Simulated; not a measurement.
# MgO (Fm-3m): V_O, q = 0

Wanted: the geometry of V_O at charge 0 in MgO (Fm-3m), and the states that it brings. We take a cell of 54 host atoms with 1 O taken out.

Program: an electronic-structure code. Level of theory: plane-wave PAW DFT, r2SCAN; relaxation and single points of a defect supercell. Results are calculated unless marked as measured.

## (1) The structure

The cell holds 53 atoms: 27 Mg and 26 O. Cell: a = 8.792 Å, b = 8.792 Å, c = 8.792 Å, α = 60.0°, β = 60.0°, γ = 60.0°. It derives from MgO (space group Fm-3m). Nearest the centre at fractional (0.500, 0.500, 0.500): Mg34 at 2.07 Å, Mg46 at 2.07 Å, Mg50 at 2.07 Å, Mg28 at 2.07 Å, Mg44 at 2.07 Å, Mg32 at 2.07 Å, O29 at 2.93 Å, O31 at 2.93 Å.

Known beforehand: the electronic dielectric constant, 3.24, and the static one, 10.37, from a response run on this crystal (DFPT, PBEsol) at that run's own cell.

The relaxed host is scaled by −1.5 % along all axes; the dielectric constants are those of the unstrained host.

The cell's shortest repeat is 8.8 Å.

## (2) Relaxing the atoms, r2SCAN

Random displacements of about 0.05 Å break the site symmetry at the start, so that the relaxation can reach a distorted minimum if there is one. Forces are taken at one point at (¼, ¼, ¼).

The input, q0.relax/input.yaml:

```yaml
crystal:
  lattice:
    - [0.0, 6.21657427, 6.21657427]
    - [6.21657427, 0.0, 6.21657427]
    - [6.21657427, 6.21657427, 0.0]
  atoms:
    - { symbol: Mg, position: [0.0, 0.0, 0.0] }
    - { symbol: O, position: [0.16666667, 0.16666667, 0.16666667] }
    - { symbol: Mg, position: [0.0, 0.0, 0.33333333] }
    - { symbol: O, position: [0.16666667, 0.16666667, 0.5] }
    - { symbol: Mg, position: [0.0, 0.0, 0.66666667] }
    - { symbol: O, position: [0.16666667, 0.16666667, 0.83333333] }
    - { symbol: Mg, position: [0.0, 0.33333333, 0.0] }
    - { symbol: O, position: [0.16666667, 0.5, 0.16666667] }
    - { symbol: Mg, position: [0.0, 0.33333333, 0.33333333] }
    - { symbol: O, position: [0.16666667, 0.5, 0.5] }
    - { symbol: Mg, position: [0.0, 0.33333333, 0.66666667] }
    - { symbol: O, position: [0.16666667, 0.5, 0.83333333] }
    - { symbol: Mg, position: [0.0, 0.66666667, 0.0] }
    - { symbol: O, position: [0.16666667, 0.83333333, 0.16666667] }
    - { symbol: Mg, position: [0.0, 0.66666667, 0.33333333] }
    - { symbol: O, position: [0.16666667, 0.83333333, 0.5] }
    - { symbol: Mg, position: [0.0, 0.66666667, 0.66666667] }
    - { symbol: O, position: [0.16666667, 0.83333333, 0.83333333] }
    - { symbol: Mg, position: [0.33333333, 0.0, 0.0] }
    - { symbol: O, position: [0.5, 0.16666667, 0.16666667] }
    - { symbol: Mg, position: [0.33333333, 0.0, 0.33333333] }
    - { symbol: O, position: [0.5, 0.16666667, 0.5] }
    - { symbol: Mg, position: [0.33333333, 0.0, 0.66666667] }
    - { symbol: O, position: [0.5, 0.16666667, 0.83333333] }
    - { symbol: Mg, position: [0.33333333, 0.33333333, 0.0] }
    - { symbol: O, position: [0.5, 0.5, 0.16666667] }
    - { symbol: Mg, position: [0.33333333, 0.33333333, 0.33333333] }
    - { symbol: Mg, position: [0.33333333, 0.33333333, 0.66666667] }
    - { symbol: O, position: [0.5, 0.5, 0.83333333] }
    - { symbol: Mg, position: [0.33333333, 0.66666667, 0.0] }
    - { symbol: O, position: [0.5, 0.83333333, 0.16666667] }
    - { symbol: Mg, position: [0.33333333, 0.66666667, 0.33333333] }
    - { symbol: O, position: [0.5, 0.83333333, 0.5] }
    - { symbol: Mg, position: [0.33333333, 0.66666667, 0.66666667] }
    - { symbol: O, position: [0.5, 0.83333333, 0.83333333] }
    - { symbol: Mg, position: [0.66666667, 0.0, 0.0] }
    - { symbol: O, position: [0.83333333, 0.16666667, 0.16666667] }
    - { symbol: Mg, position: [0.66666667, 0.0, 0.33333333] }
    - { symbol: O, position: [0.83333333, 0.16666667, 0.5] }
    - { symbol: Mg, position: [0.66666667, 0.0, 0.66666667] }
    - { symbol: O, position: [0.83333333, 0.16666667, 0.83333333] }
    - { symbol: Mg, position: [0.66666667, 0.33333333, 0.0] }
    - { symbol: O, position: [0.83333333, 0.5, 0.16666667] }
    - { symbol: Mg, position: [0.66666667, 0.33333333, 0.33333333] }
    - { symbol: O, position: [0.83333333, 0.5, 0.5] }
    - { symbol: Mg, position: [0.66666667, 0.33333333, 0.66666667] }
    - { symbol: O, position: [0.83333333, 0.5, 0.83333333] }
    - { symbol: Mg, position: [0.66666667, 0.66666667, 0.0] }
    - { symbol: O, position: [0.83333333, 0.83333333, 0.16666667] }
    - { symbol: Mg, position: [0.66666667, 0.66666667, 0.33333333] }
    - { symbol: O, position: [0.83333333, 0.83333333, 0.5] }
    - { symbol: Mg, position: [0.66666667, 0.66666667, 0.66666667] }
    - { symbol: O, position: [0.83333333, 0.83333333, 0.83333333] }
  host:
    repeats: [3, 3, 3]
    atoms:
      - { symbol: Mg, position: [0.0, 0.0, 0.0] }
      - { symbol: O, position: [0.5, 0.5, 0.5] }
basis:
  ecutwfc: 500
  xc_grid: 2
hamiltonian:
  xc: r2scan
  pseudopotentials: { kind: paw, paw: { folder: soft_1 } }
kpoints:
  mp_grid: { grid: [1, 1, 1], shift: [0.25, 0.25, 0.25] }
scf:
  occupations: { method: fixed }
  max_iter: 60
output:
  forces: true
  charged_corrections:
    epsilon: 3.24
    static_epsilon: 10.37
    defect_position: [0.5, 0.5, 0.5]
relax:
  f_tol: 0.02
  max_steps: 80
  random_displacement: { amplitude: 0.05, seed: 1419 }
checkpoint:
  write: "../q0.relax.run"
  compress: false
  write_wavefunctions: true
  write_every: 100000
```

Started as:

```console
dft run input.yaml --threads 4 --pin off --max-ram 7536MiB --backend cpu --events-out ev --progress --plain --runs-dir out
```

Numbers of over 12 decimals in the logs are rounded to 6 here.

The log of the run:

```text
[... repeated set-up lines and file paths are left out, and long positions are rounded to six places ...]
Engine: dft, x86_64-unknown-linux-gnu
Pseudopotentials: kind: paw
Pseudopotential: Mg, paw, valence charge 10, recommended cutoff 500 eV (meta_gga), soft_1/Mg.paw
Pseudopotential: O, paw, valence charge 6, recommended cutoff 500 eV (meta_gga), soft_1/O.paw
Functional definition: r2SCAN
  parameter k0 = 0.174
  parameter k1 = 0.065
  parameter a1 = 4.9479
  exchange = r2scan_x(k0 = k0, k1 = k1, a1 = a1)
  correlation = r2scan_c
Crystal: 53 atoms, lattice volume = 480.489 Å³
Basis set: ecut = 500 eV, 12051 PW (Γ), exchange–correlation on 144×144×144 points (8 copies of the dense FFT grid, shifted against one another)
Bands: 266, of which v1, the nominal top of the filled ones, is band 213 counted from 1 (212 counted from 0)
Symmetry: 1 space group operations
k-points: 1
Non-local potential: Mg, projectors of the file, l = 0: 3, l = 1: 2, l = 2: 1
Non-local potential: O, projectors of the file, l = 0: 2, l = 1: 2, l = 2: 1
PAW form: soft (Blöchl's): semilocal exchange-correlation on the pseudo side does not see the compensation charge
PAW frozen core: Mg, regenerated for the run's functional (the file was generated under x = pbe(κ = 0.804, μ = 0.219515), c = pbe(β = 0.066725))
PAW frozen core: O, regenerated for the run's functional (the file was generated under x = pbe(κ = 0.804, μ = 0.219515), c = pbe(β = 0.066725))
PAW one-centre angular grid: Mg, 302 points (default); XC on 224 Gauss nodes
PAW one-centre angular grid: O, 302 points (default); XC on 160 Gauss nodes
Initial density: superposition of atomic densities (chi_scale 0.1, normalization cell, long waves kept (reshape's long-wave potential 0.30 eV rms))
Initial wavefunctions: pseudopotential atomic-orbital guess
Functional: x = r2scan, c = r2scan; τ floored in thin density (d = 2e-4 eV/Å³)
SCF iter   1: F=—  HF=-66868.636382 eV  |F-HF|=—  |Δ(HF+E_count)|=         —  Δρ=7.94e-2  dr2=1.73e1  dr2_τ=2.01e0  ethr=3.10e-3  ⟨swp⟩=5.0  Hψ=766  notcnv=0  defer=51
preconditioner: auto → Resta (q_TF=auto, 2.674 Å⁻¹)  ε∞=3.0  [insulator: Δε(μ)=4.534 eV  Ē_g=17.425 eV  n_scr=168 (ndim 8)  ℏωp=24.5 eV  f_vac=0.000  ε∞_Penn≈3.0]
SCF iter   2: F=—  HF=-66875.489929 eV  |F-HF|=—  |Δ(HF+E_count)|=    6.85e0  Δρ=4.04e-2  dr2=5.17e0  dr2_τ=2.39e-1  ethr=3.10e-3  ⟨swp⟩=2.0  Hψ=474  notcnv=0  defer=49
SCF iter   3: F=—  HF=-66878.999250 eV  |F-HF|=—  |Δ(HF+E_count)|=    3.51e0  Δρ=9.37e-3  dr2=2.39e-1  dr2_τ=2.88e-2  ethr=1.21e-3  ⟨swp⟩=3.0  Hψ=401  notcnv=0  defer=50
SCF iter   4: F=—  HF=-66879.169975 eV  |F-HF|=—  |Δ(HF+E_count)|=   1.71e-1  Δρ=3.12e-3  dr2=3.71e-2  dr2_τ=4.82e-3  ethr=5.62e-5  ⟨swp⟩=3.0  Hψ=347  notcnv=0  defer=51
SCF iter   5: F=—  HF=-66879.166147 eV  |F-HF|=—  |Δ(HF+E_count)|=   3.83e-3  Δρ=7.63e-4  dr2=1.55e-3  dr2_τ=1.40e-4  ethr=8.72e-6  ⟨swp⟩=2.0  Hψ=323  notcnv=0  defer=51
SCF iter   6: F=—  HF=-66879.168763 eV  |F-HF|=—  |Δ(HF+E_count)|=   2.62e-3  Δρ=1.54e-4  dr2=7.51e-5  dr2_τ=9.24e-6  ethr=3.64e-7  ⟨swp⟩=2.0  Hψ=324  notcnv=0  defer=51
SCF iter   7: F=-66879.168775 eV  HF=-66879.168776 eV  |F-HF|=7.98e-7  |Δ(HF+E_count)|=   1.37e-5  Δρ=5.33e-5  dr2=7.64e-6  dr2_τ=1.22e-6  ethr=2.35e-9  ⟨swp⟩=4.0  Hψ=882  notcnv=0
SCF 1 converged in 7 iterations: F = -66879.168775 eV  dr2 = 7.64e-6
  greatest PAW one-centre occupation: 1.000 electrons in one spin orbital (limit 2), on the Mg atom at site 2 (counted from 0), in its partial waves of l = 0
relax step   1: F+E_penalty+E_count = -66879.16877540 eV  Δ(F+E_penalty+E_count) = +0.000e0 eV  max|allowed force component| = 9.972e-1 eV/Å  Δτ_max = 0.0000 Å  (7 SCF iters, dr2 threshold 1.00e-5 eV, accepted)
[... the SCF cycles and remarks between the steps are left out from here to the last step ...]
relax step   2: F+E_penalty+E_count = -66879.70691730 eV  Δ(F+E_penalty+E_count) = -5.381e-1 eV  max|allowed force component| = 6.695e-1 eV/Å  Δτ_max = 0.0366 Å  (5 SCF iters, dr2 threshold 6.21e-5 eV, accepted)
relax step   3: F+E_penalty+E_count = -66879.99763174 eV  Δ(F+E_penalty+E_count) = -2.907e-1 eV  max|allowed force component| = 1.755e-2 eV/Å  Δτ_max = 0.0482 Å  (6 SCF iters, dr2 threshold 2.80e-5 eV, accepted)
iter 1 solved again at ethr=2.76e-10 eV; its pass at ethr=3.10e-3 eV (dr2=1.18e-6 eV) is discarded
SCF iter   1: F=—  HF=-66879.997631 eV  |F-HF|=—  |Δ(HF+E_count)|=         —  Δρ=2.22e-5  dr2=1.18e-6  dr2_τ=1.85e-7  ethr=2.76e-10  ⟨swp⟩=1.0  Hψ=647  notcnv=0  defer=49
SCF iter   2: F=—  HF=-66879.997632 eV  |F-HF|=—  |Δ(HF+E_count)|=   4.20e-7  Δρ=9.76e-6  dr2=1.97e-7  dr2_τ=3.33e-8  ethr=2.76e-10  ⟨swp⟩=2.0  Hψ=321  notcnv=0  defer=49
SCF iter   3: F=-66879.997632 eV  HF=-66879.997632 eV  |F-HF|=3.14e-8  |Δ(HF+E_count)|=   2.07e-7  Δρ=3.58e-6  dr2=3.42e-8  dr2_τ=5.06e-9  ethr=2.35e-11  ⟨swp⟩=3.0  Hψ=696  notcnv=0
SCF 4 converged in 3 iterations: F = -66879.997632 eV  dr2 = 3.42e-8
relax step   4: F+E_penalty+E_count = -66879.99763214 eV  Δ(F+E_penalty+E_count) = -4.046e-7 eV  max|allowed force component| = 1.746e-2 eV/Å  Δτ_max = 0.0000 Å  (3 SCF iters, accepted)
NSCF: frozen V_eff on 1 k-points
the band table was solved once a step of the walk had ended and its energy, with any forces and stress, was formed, with the checks that follow a solve (1103 applications of the Hamiltonian). They found nothing against the state; [...]
iter 1 solved again at ethr=8.00e-12 eV; its pass at ethr=3.10e-3 eV (dr2=3.41e-8 eV) is discarded
SCF iter   1: F=—  HF=-66879.997632 eV  |F-HF|=—  |Δ(HF+E_count)|=         —  Δρ=3.58e-6  dr2=3.43e-8  dr2_τ=5.06e-9  ethr=8.00e-12  ⟨swp⟩=1.0  Hψ=738  notcnv=0
SCF iter   2: F=-66879.997632 eV  HF=-66879.997632 eV  |F-HF|=1.28e-8  |Δ(HF+E_count)|=   2.44e-8  Δρ=1.98e-6  dr2=1.13e-8  dr2_τ=9.95e-10  ethr=8.00e-12  ⟨swp⟩=3.0  Hψ=587  notcnv=0
SCF 5 converged in 2 iterations: F = -66879.997632 eV  dr2 = 1.13e-8
NSCF: frozen V_eff on 1 k-points
the band table was solved once a step of the walk had ended and its energy, with any forces and stress, was formed, with the checks that follow a solve (780 applications of the Hamiltonian). They found nothing against the state; [...]
SCF converged after 2 iterations
Free energy (F): -66879.997632 eV
Harris-Foulkes:  -66879.997632 eV  (|F-HF|=1.28e-8)
Internal energy: -66879.997632 eV  (E = F + TS)
E sigma→0 (E₀):  -66879.997632 eV
Fermi energy:    10.769709 eV
--- Per-component energies (eV) ---
  E_band       = -8253.096599
  E_kinetic    = 6466.504309
  E_local      = -45280.013311  (includes V_loc(G=0)·N_el)
  E_nonlocal   = 6611.700579
  E_hartree    = 15094.397990
  E_xc         = -2603.229161
  E_vxc        = -3748.026045  (∫ρ·V_xc dr)
  E_paw        = -12501.342542  (= ΣΔE_a)
  E_vpaw       = -2729.684964  (= ΣTr[D̂ρ^β])
  E_aug_tail   = 0.006363  (compensation charges beyond the density's cutoff)
  E_vtau       = 237.620486  (kinetic-family band-sum trace: ∫τ·v_τ [+ j·A + Jᵃ·Aᵃ] dr)
  E_ewald      = -34666.483772
  E_core_change = -1.538087  (= ΣΔE_core)
  E_smearing   = -0.000000  (= −TS)
  E_closure    = -0.000000  (closes the sum)
  Σ components = -66879.997632   (vs F -66879.997632, Δ=0.00e0)
--- Forces (eV/Å), atoms counted from 1 ---
  atom   1  Mg     0.00428594     0.00320962     0.00666038
  atom   2  O     -0.00274442    -0.00246598     0.00799261
  [... 13 atoms left out ...]
  atom  16  O      0.00385235    -0.00082566    -0.00099897
  [... 5 atoms left out ...]
  atom  22  O      0.00387403     0.00051792     0.00382285
  [... 3 atoms left out ...]
  atom  26  O      0.00814783     0.00122131    -0.00200972
  [... 1 atom left out ...]
  atom  28  Mg    -0.01156453     0.00077450    -0.00501171
  [... 3 atoms left out ...]
  atom  32  Mg    -0.00196247    -0.01392495    -0.00173644
  [... 1 atom left out ...]
  atom  34  Mg    -0.00830295     0.01095390     0.00454230
  [... 9 atoms left out ...]
  atom  44  Mg    -0.00207658    -0.00947492    -0.00243871
  atom  45  O      0.00679169     0.00713935    -0.00303418
  atom  46  Mg     0.01643479    -0.00662426     0.00781379
  [... 3 atoms left out ...]
  atom  50  Mg     0.00007437     0.00475352    -0.00226314
  [... 3 atoms left out ...]
  max |Σ_I F_I| component: 5.39e-2 eV/Å
--- Band table (eV) ---
  k-point 0: bands = ["-66.6673", "-66.6597", "-66.6559", "-66.6556", [... 258 left out ...] "21.8966", "22.0170", "22.2167", "22.2504"]
--- Relaxed structure (4 steps of the walk, 4 accepted, 0 SCFs on fresh bases) ---
  F+E_penalty+E_count = -66879.99763214 eV   max|allowed force component| = 1.746e-2 eV/Å
  atoms:
    - { symbol: Mg, position: [0.001581, -0.000302, -0.001193] }
    - { symbol: O, position: [0.168107, 0.166381, 0.165505] }
    [... 13 atoms left out ...]
    - { symbol: O, position: [0.167718, 0.833668, 0.498788] }
    [... 5 atoms left out ...]
    - { symbol: O, position: [0.501593, 0.165845, 0.498722] }
    [... 3 atoms left out ...]
    - { symbol: O, position: [0.501657, 0.499662, 0.164807] }
    [... 1 atom left out ...]
    - { symbol: Mg, position: [0.334446, 0.332739, 0.665842] }
    [... 3 atoms left out ...]
    - { symbol: Mg, position: [0.334611, 0.666705, 0.331726] }
    [... 1 atom left out ...]
    - { symbol: Mg, position: [0.334390, 0.667066, 0.666006] }
    [... 9 atoms left out ...]
    - { symbol: Mg, position: [0.668711, 0.332548, 0.331705] }
    - { symbol: O, position: [0.835508, 0.499827, 0.498725] }
    - { symbol: Mg, position: [0.668822, 0.332558, 0.665946] }
    [... 3 atoms left out ...]
    - { symbol: Mg, position: [0.668727, 0.666935, 0.331746] }
    [... 3 atoms left out ...]
```

It took 25 s on 4 threads of Intel Xeon Platinum 8488C (Sapphire Rapids), shared host; peak memory 1.5 GiB; 93 s of CPU time.

The steps of the relaxation:

```
step  energy less that of the first step (eV)  largest force component (eV/Å)
   1                                   0.0000                          0.9972
   2                                  -0.5381                          0.6695
   3                                  -0.8289                          0.0176
   4                                  -0.8289                          0.0175
```

The largest force component ends at 0.0175 eV/Å, within the tolerance of 0.02 eV/Å. The energy fell by 0.83 eV, counted from the randomly displaced start.

The atoms nearest to the centre after the run:

```
atom  distance (Å)
Mg28         2.069
Mg34         2.071
Mg32         2.074
Mg46         2.081
Mg50         2.087
Mg44         2.087
 O12         2.923
 O16         2.927
 O10         2.928
 O29         2.930
 O24         2.931
 O33         2.935
 O22         2.936
 O31         2.940
 O26         2.941
 O45         2.943
```

(Continued in part 2 of 2.)

[Logs are printed without paths, hosts, clocks, repeated set-up lines and the standing remarks that a program may print on its own settings, such as how far it seeks lower states.]

[Hosts, paths, dates, database ids (printed as entryN), source tags and the programs' standing remarks are cut or masked in the printed files.]

[A defect's name tells the site on which it was built; relaxed atoms can leave that site.]

[For some hosts the program warned that the k-mesh of the response run may be too coarse for force constants and the static dielectric constant; such warnings are not shown here.]
